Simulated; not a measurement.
## V_B (−3) in a 54-atom cell of BP (F-43m)

One charge state (−3) of a vacancy in BP (F-43m), run in a cell of 54 host atoms with 1 B taken out.

Program: an electronic-structure code. Level of theory: plane-wave PAW DFT, r2SCAN; relaxation and single points of a defect supercell at fixed charge in a uniform background. Results are calculated unless marked as measured.

### 1. The starting structure

The cell holds 53 atoms: 26 B and 27 P. Its edges and angles: a = 9.479 Å, b = 9.479 Å, c = 9.479 Å, α = 60.0°, β = 60.0°, γ = 60.0°. It derives from BP (space group F-43m). Nearest the centre at fractional (0.667, 0.333, 0.667): P22 at 1.93 Å, P40 at 1.93 Å, P28 at 1.93 Å, P24 at 1.93 Å, B41 at 3.16 Å, B37 at 3.16 Å, B35 at 3.16 Å, B43 at 3.16 Å. The cell carries charge −3.

Coordinates:

```xyz
53
Lattice="0.0000 6.7025 6.7025 6.7025 0.0000 6.7025 6.7025 6.7025 0.0000" Properties=species:S:1:pos:R:3 pbc="T T T"
B     0.0000    0.0000    0.0000
P     3.3512    3.3512    3.3512
B     2.2342    2.2342    0.0000
P     5.5854    5.5854    3.3512
B     4.4683    4.4683    0.0000
P     7.8196    7.8196    3.3512
B     2.2342    0.0000    2.2342
P     5.5854    3.3512    5.5854
B     4.4683    2.2342    2.2342
P     7.8196    5.5854    5.5854
B     6.7025    4.4683    2.2342
P    10.0537    7.8196    5.5854
B     4.4683    0.0000    4.4683
P     7.8196    3.3512    7.8196
B     6.7025    2.2342    4.4683
P    10.0537    5.5854    7.8196
B     8.9367    4.4683    4.4683
P    12.2879    7.8196    7.8196
B     0.0000    2.2342    2.2342
P     3.3512    5.5854    5.5854
B     2.2342    4.4683    2.2342
P     5.5854    7.8196    5.5854
B     4.4683    6.7025    2.2342
P     7.8196   10.0537    5.5854
B     2.2342    2.2342    4.4683
P     5.5854    5.5854    7.8196
B     4.4683    4.4683    4.4683
P     7.8196    7.8196    7.8196
B     6.7025    6.7025    4.4683
P    10.0537   10.0537    7.8196
B     4.4683    2.2342    6.7025
P     7.8196    5.5854   10.0537
B     6.7025    4.4683    6.7025
P    10.0537    7.8196   10.0537
B     8.9367    6.7025    6.7025
P    12.2879   10.0537   10.0537
B     0.0000    4.4683    4.4683
P     3.3512    7.8196    7.8196
B     2.2342    6.7025    4.4683
P     5.5854   10.0537    7.8196
B     4.4683    8.9367    4.4683
P     7.8196   12.2879    7.8196
B     2.2342    4.4683    6.7025
P     5.5854    7.8196   10.0537
B     4.4683    6.7025    6.7025
P     7.8196   10.0537   10.0537
P    10.0537   12.2879   10.0537
B     4.4683    4.4683    8.9367
P     7.8196    7.8196   12.2879
B     6.7025    6.7025    8.9367
P    10.0537   10.0537   12.2879
B     8.9367    8.9367    8.9367
P    12.2879   12.2879   12.2879
```

The host's dielectric constants go in as inputs: 9.31 for the electrons alone, 9.42 with the ions, computed on the host (DFPT, PBEsol, on the r2SCAN cell), and a cell off the functional's own equilibrium shifts the ionic part.

The relaxed host is scaled by −1.5 % along all axes; the dielectric constants are those of the unstrained host.

The cell's shortest repeat is 9.5 Å.

### 2. Geometry, r2SCAN

Random displacements of about 0.05 Å break the site symmetry at the start, so that the relaxation can reach a distorted minimum if there is one. Forces are taken on a 2×2×2 shifted mesh. The cell holds 3 electrons more than the neutral one, with a uniform background that keeps it neutral on the whole.

Input file qm3.relax/input.yaml:

```yaml
crystal:
  lattice:
    - [0.0, 2.23416263, 2.23416263]
    - [2.23416263, 0.0, 2.23416263]
    - [2.23416263, 2.23416263, 0.0]
  atoms:
    - { symbol: B, position: [0.0, 0.0, 0.0] }
    - { symbol: P, position: [0.75, 0.75, 0.75] }
  supercell: [3, 3, 3]
  defects: [{ vacancy: 46 }]
total_charge: -3
basis:
  ecutwfc: 500
  xc_grid: 2
hamiltonian:
  xc: r2scan
  pseudopotentials: { kind: paw, paw: { folder: soft_1 } }
kpoints:
  mp_grid: { grid: [2, 2, 2], shift: [0.5, 0.5, 0.5] }
scf:
  occupations: { method: fixed }
  max_iter: 80
output:
  forces: true
  charged_corrections: { epsilon: 9.31, static_epsilon: 9.42 }
relax:
  f_tol: 0.02
  max_steps: 80
  random_displacement: { amplitude: 0.05, seed: 8796 }
checkpoint:
  write: "../qm3.relax.run"
  compress: false
  write_wavefunctions: true
  write_every: 100000
```

Command:

```console
$ dft run input.yaml --threads 4 --pin off --max-ram 7536MiB --backend cpu --events-out ev --progress --plain --runs-dir out
```

Numbers of over 12 decimals in the logs are rounded to 6 here.

Output:

```text
[... repeated set-up lines and file paths are left out, and long positions are rounded to six places ...]
Engine: dft, aarch64-unknown-linux-gnu
Pseudopotentials: kind: paw
Pseudopotential: B, paw, valence charge 3, recommended cutoff 500 eV (meta_gga), soft_1/B.paw
Pseudopotential: P, paw, valence charge 5, recommended cutoff 500 eV (meta_gga), soft_1/P.paw
Functional definition: r2SCAN
  parameter k0 = 0.174
  parameter k1 = 0.065
  parameter a1 = 4.9479
  exchange = r2scan_x(k0 = k0, k1 = k1, a1 = a1)
  correlation = r2scan_c
Crystal: 53 atoms, lattice volume = 602.196 Å³
Basis set: ecut = 500 eV, 15353 PW (Γ), exchange–correlation on 144×144×144 points (8 copies of the dense FFT grid, shifted against one another)
Bands: 161, of which v1, the nominal top of the filled ones, is band 108 counted from 1 (107 counted from 0)
Symmetry: 1 space group operations
k-points: 4 of 8 (time reversal used)
Non-local potential: B, projectors of the file, l = 0: 2, l = 1: 2, l = 2: 1
Non-local potential: P, projectors of the file, l = 0: 2, l = 1: 2, l = 2: 1
PAW form: soft (Blöchl's): semilocal exchange-correlation on the pseudo side does not see the compensation charge
PAW frozen core: B, regenerated for the run's functional (the file was generated under x = pbe(κ = 0.804, μ = 0.219515), c = pbe(β = 0.066725))
PAW frozen core: P, regenerated for the run's functional (the file was generated under x = pbe(κ = 0.804, μ = 0.219515), c = pbe(β = 0.066725))
PAW one-centre angular grid: B, 302 points (default); XC on 223 of its mesh's 2233 points in the sphere
PAW one-centre angular grid: P, 302 points (default); XC on 160 Gauss nodes
Initial density: superposition of atomic densities (chi_scale 0.1, normalization cell, long waves kept (reshape's long-wave potential 0.02 eV rms))
Initial wavefunctions: pseudopotential atomic-orbital guess
Functional: x = r2scan, c = r2scan; τ floored in thin density (d = 2e-4 eV/Å³)
SCF iter   1: F=—  HF=-24567.608597 eV  |F-HF|=—  |Δ(HF+E_count)|=         —  Δρ=9.01e-2  dr2=5.45e1  dr2_τ=6.54e0  ethr=3.10e-3  ⟨swp⟩=6.0  Hψ=2315  notcnv=0  defer=193
preconditioner: auto → Resta (q_TF=auto, 2.300 Å⁻¹)  ε∞=4.5  [insulator: Δε(μ)=0.782 eV  Ē_g=11.882 eV  n_scr=136 (ndim 8)  ℏωp=22.2 eV  f_vac=0.000  ε∞_Penn≈4.5]
SCF iter   2: F=—  HF=-24557.663824 eV  |F-HF|=—  |Δ(HF+E_count)|=    9.94e0  Δρ=4.44e-2  dr2=1.16e1  dr2_τ=2.58e-1  ethr=3.10e-3  ⟨swp⟩=3.0  Hψ=1158  notcnv=0  defer=194
SCF iter   3: F=—  HF=-24556.386317 eV  |F-HF|=—  |Δ(HF+E_count)|=    1.28e0  Δρ=8.62e-3  dr2=4.67e-1  dr2_τ=1.55e-2  ethr=3.10e-3  ⟨swp⟩=2.0  Hψ=810  notcnv=0  defer=191
SCF iter   4: F=—  HF=-24556.421892 eV  |F-HF|=—  |Δ(HF+E_count)|=   3.56e-2  Δρ=1.53e-3  dr2=1.07e-2  dr2_τ=6.73e-4  ethr=2.16e-4  ⟨swp⟩=2.0  Hψ=871  notcnv=0  defer=204
SCF iter   5: F=—  HF=-24556.425569 eV  |F-HF|=—  |Δ(HF+E_count)|=   3.68e-3  Δρ=3.13e-4  dr2=1.47e-3  dr2_τ=4.58e-5  ethr=4.95e-6  ⟨swp⟩=3.0  Hψ=913  notcnv=0  defer=204
SCF iter   6: F=—  HF=-24556.425299 eV  |F-HF|=—  |Δ(HF+E_count)|=   2.71e-4  Δρ=7.38e-5  dr2=6.23e-5  dr2_τ=2.24e-6  ethr=6.83e-7  ⟨swp⟩=2.0  Hψ=773  notcnv=0  defer=204
SCF iter   7: F=-24556.425298 eV  HF=-24556.425299 eV  |F-HF|=3.82e-7  |Δ(HF+E_count)|=   1.08e-7  Δρ=1.94e-5  dr2=2.01e-6  dr2_τ=8.92e-8  ethr=4.63e-9  ⟨swp⟩=6.2  Hψ=2148  notcnv=0
SCF 1 converged in 7 iterations: F = -24556.425298 eV  dr2 = 2.01e-6
  greatest PAW one-centre occupation: 0.780 electrons in one spin orbital (limit 2), on the P atom at site 39 (counted from 0), in its partial waves of l = 0
relax step   1: F+E_penalty+E_count = -24556.42529836 eV  Δ(F+E_penalty+E_count) = +0.000e0 eV  max|allowed force component| = 2.383e0 eV/Å  Δτ_max = 0.0000 Å  (7 SCF iters, dr2 threshold 1.00e-5 eV, accepted)
[... the SCF cycles and remarks between the steps are left out from here to the last step ...]
relax step   2: F+E_penalty+E_count = -24557.76014683 eV  Δ(F+E_penalty+E_count) = -1.335e0 eV  max|allowed force component| = 1.010e0 eV/Å  Δτ_max = 0.1413 Å  (5 SCF iters, dr2 threshold 1.00e-4 eV, accepted)
relax step   3: F+E_penalty+E_count = -24558.05094669 eV  Δ(F+E_penalty+E_count) = -2.908e-1 eV  max|allowed force component| = 1.162e-1 eV/Å  Δτ_max = 0.0473 Å  (4 SCF iters, dr2 threshold 6.38e-5 eV, accepted)
relax step   4: F+E_penalty+E_count = -24558.05435947 eV  Δ(F+E_penalty+E_count) = -3.413e-3 eV  max|allowed force component| = 1.917e-2 eV/Å  Δτ_max = 0.0198 Å  (4 SCF iters, dr2 threshold 8.44e-7 eV, accepted)
iter 1 solved again at ethr=3.52e-10 eV; its pass at ethr=3.10e-3 eV (dr2=7.60e-7 eV) is discarded
SCF iter   1: F=—  HF=-24558.054359 eV  |F-HF|=—  |Δ(HF+E_count)|=         —  Δρ=1.19e-5  dr2=7.60e-7  dr2_τ=4.69e-8  ethr=3.52e-10  ⟨swp⟩=1.0  Hψ=1520  notcnv=0  defer=203
SCF iter   2: F=—  HF=-24558.054359 eV  |F-HF|=—  |Δ(HF+E_count)|=   1.86e-7  Δρ=7.24e-6  dr2=2.65e-7  dr2_τ=3.94e-9  ethr=3.52e-10  ⟨swp⟩=2.0  Hψ=473  notcnv=0  defer=203
SCF iter   3: F=-24558.054360 eV  HF=-24558.054360 eV  |F-HF|=1.22e-9  |Δ(HF+E_count)|=   1.28e-7  Δρ=1.21e-6  dr2=1.03e-8  dr2_τ=7.01e-10  ethr=4.63e-11  ⟨swp⟩=5.0  Hψ=1884  notcnv=0
SCF 5 converged in 3 iterations: F = -24558.054360 eV  dr2 = 1.03e-8
relax step   5: F+E_penalty+E_count = -24558.05435959 eV  Δ(F+E_penalty+E_count) = -1.271e-7 eV  max|allowed force component| = 1.934e-2 eV/Å  Δτ_max = 0.0000 Å  (3 SCF iters, accepted)
NSCF: frozen V_eff on 4 k-points
the band table was solved once a step of the walk had ended and its energy, with any forces and stress, was formed, with the checks that follow a solve (3910 applications of the Hamiltonian). They found nothing against the state; [...]
iter 1 solved again at ethr=4.79e-12 eV; its pass at ethr=3.10e-3 eV (dr2=1.03e-8 eV) is discarded
SCF iter   1: F=—  HF=-24558.054360 eV  |F-HF|=—  |Δ(HF+E_count)|=         —  Δρ=1.21e-6  dr2=1.03e-8  dr2_τ=7.02e-10  ethr=4.79e-12  ⟨swp⟩=1.0  Hψ=1800  notcnv=0
SCF iter   2: F=-24558.054360 eV  HF=-24558.054360 eV  |F-HF|=1.44e-9  |Δ(HF+E_count)|=   1.87e-9  Δρ=7.24e-7  dr2=3.21e-9  dr2_τ=5.23e-11  ethr=4.77e-12  ⟨swp⟩=3.0  Hψ=1273  notcnv=0
SCF 6 converged in 2 iterations: F = -24558.054360 eV  dr2 = 3.21e-9
NSCF: frozen V_eff on 4 k-points
the band table was solved once a step of the walk had ended and its energy, with any forces and stress, was formed, with the checks that follow a solve (2405 applications of the Hamiltonian). They found nothing against the state; [...]
SCF converged after 2 iterations
Free energy (F): -24558.054360 eV
Harris-Foulkes:  -24558.054360 eV  (|F-HF|=1.44e-9)
Internal energy: -24558.054360 eV  (E = F + TS)
E sigma→0 (E₀):  -24558.054360 eV
Fermi energy:    10.740516 eV
--- Per-component energies (eV) ---
  E_band       = 601.628652
  E_kinetic    = 3315.276613
  E_local      = -1554.289650  (includes V_loc(G=0)·N_el)
  E_nonlocal   = 1057.291322
  E_hartree    = 449.168319
  E_xc         = -2758.211980
  E_vxc        = -2971.691215  (∫ρ·V_xc dr)
  E_paw        = -17357.719765  (= ΣΔE_a)
  E_vpaw       = -278.461640  (= ΣTr[D̂ρ^β])
  E_aug_tail   = 0.000007  (compensation charges beyond the density's cutoff)
  E_vtau       = 135.166458  (kinetic-family band-sum trace: ∫τ·v_τ [+ j·A + Jᵃ·Aᵃ] dr)
  E_ewald      = -7706.636986
  E_core_change = -2.932238  (= ΣΔE_core)
  E_smearing   = -0.000000  (= −TS)
  E_closure    = -0.000000  (closes the sum)
  E_deformation_potential = -50.323501  (in the stress; not in F)
  Σ components = -24558.054360   (vs F -24558.054360, Δ=0.00e0)
--- Forces (eV/Å), atoms counted from 1 ---
  atom   1  B      0.00202750    -0.00201248     0.00304641
  atom   2  P      0.00791427     0.00976092    -0.00287528
  [... 2 atoms left out ...]
  atom   5  B     -0.00603919     0.00267677    -0.00081469
  [... 5 atoms left out ...]
  atom  11  B      0.00736903     0.00279414     0.00273662
  [... 10 atoms left out ...]
  atom  22  P      0.01108704     0.00917401     0.01934537
  [... 1 atom left out ...]
  atom  24  P      0.00056378     0.00155358     0.00765051
  atom  25  B      0.00450454    -0.00474407    -0.00010198
  [... 2 atoms left out ...]
  atom  28  P      0.00464777    -0.00196177     0.00632498
  [... 6 atoms left out ...]
  atom  35  B      0.00232878    -0.00272993    -0.00293833
  [... 4 atoms left out ...]
  atom  40  P      0.00544511     0.00048845     0.00260896
  [... 2 atoms left out ...]
  atom  43  B     -0.00118007     0.00508245     0.01135217
  [... 8 atoms left out ...]
  atom  52  B      0.00454568     0.00944806     0.00691267
  [... 1 atom left out ...]
  max |Σ_I F_I| component: 7.92e-4 eV/Å
--- Charged-cell corrections in eV (Makov–Payne, q = -3.000 e, ε = 9.420) ---
  F (periodic)     = -24558.054360  (uncorrected; the corrections below are reported, never added to it)
  E_corr1          = +2.352738  (monopole, q²α_M/2εL)
  F Makov-Payne    = -24555.701621  (F + E_corr1; no measured alignment; for a localised charge, not one spread in a band: unchecked)
  no potential alignment in this run, which stands beside a crystal: run the host's input off dft write-host-input, and read the two finished runs by dft place-levels (neither reads a slab, a wire or a sheet, whose cell leaves a vacuum)
--- Band table (eV) ---
  k-point 0: bands = ["-6.9155", "-5.8424", "-5.1974", "-5.1971", [... 153 left out ...] "16.0558", "16.1021", "16.2744", "16.2748"]
  k-point 1: bands = ["-6.5817", "-6.1833", "-5.8517", "-5.5081", [... 153 left out ...] "16.1121", "16.1871", "16.2725", "16.3380"]
  [... further k-points left out ...]
--- Relaxed structure (5 steps of the walk, 5 accepted, 0 SCFs on fresh bases) ---
  F+E_penalty+E_count = -24558.05435959 eV   max|allowed force component| = 1.934e-2 eV/Å
  atoms:
    - { symbol: B, position: [-0.000371, 0.000262, -0.000224] }
    - { symbol: P, position: [0.248831, 0.251258, 0.248969] }
    [... 2 atoms left out ...]
    - { symbol: B, position: [0.000508, 0.004092, 0.664617] }
    [... 5 atoms left out ...]
    - { symbol: B, position: [0.000412, 0.330691, 0.664307] }
    [... 10 atoms left out ...]
    - { symbol: P, position: [0.589394, 0.255859, 0.589591] }
    [... 1 atom left out ...]
    - { symbol: P, position: [0.587981, 0.254617, 0.901900] }
    - { symbol: B, position: [0.337548, 0.331002, 0.000647] }
    [... 2 atoms left out ...]
    - { symbol: P, position: [0.588086, 0.568154, 0.588172] }
    [... 6 atoms left out ...]
    - { symbol: B, position: [0.337612, 0.667009, 0.664578] }
    [... 4 atoms left out ...]
    - { symbol: P, position: [0.901765, 0.254536, 0.588195] }
    [... 2 atoms left out ...]
    - { symbol: B, position: [0.664060, 0.330710, 0.000629] }
    [... 8 atoms left out ...]
    - { symbol: B, position: [0.664105, 0.666916, 0.664295] }
    [... 1 atom left out ...]
```

Wall time 2 min (4 threads of Arm Neoverse V1, shared host); peak memory 2.8 GiB.

Relaxation path:

```tsv
step	energy less that of the first step (eV)	largest force component (eV/Å)
1	0.0000	2.3833
2	-1.3348	1.0102
3	-1.6256	0.1162
4	-1.6291	0.0192
5	-1.6291	0.0193
```

The atoms that moved most (Å, from the sites as typed, ahead of the random displacement, the mean shift of all atoms taken out):

```tsv
atom	dx	dy	dz	length
P22	0.080	0.081	0.080	0.139
P28	-0.070	0.063	-0.070	0.117
P24	-0.069	-0.070	0.062	0.116
P40	0.062	-0.069	-0.069	0.116
B52	-0.015	-0.035	-0.016	0.041
B29	-0.032	0.018	0.018	0.041
B43	-0.014	-0.015	-0.035	0.041
B45	0.018	0.018	-0.032	0.041
```

The largest force component ends at 0.0193 eV/Å, within the tolerance of 0.02 eV/Å. The energy fell by 1.63 eV, counted from the randomly displaced start.

The atoms nearest to the centre after the run:

```tsv
atom	distance (Å)
P22	1.794
P28	1.817
P40	1.820
P24	1.821
B45	3.132
B29	3.133
B41	3.134
B52	3.139
B11	3.140
B9	3.141
B43	3.141
B35	3.141
B50	3.141
B37	3.143
B5	3.143
B25	3.143
```

[end of part 1 of 2]

[Logs are printed without paths, hosts, clocks, repeated set-up lines and the standing remarks that a program may print on its own settings, such as how far it seeks lower states.]

[Hosts, paths, dates, database ids (printed as entryN), source tags and the programs' standing remarks are cut or masked in the printed files.]

[A defect's name tells the site on which it was built; relaxed atoms can leave that site.]

[For some hosts the program warned that the k-mesh of the response run may be too coarse for force constants and the static dielectric constant; such warnings are not shown here.]
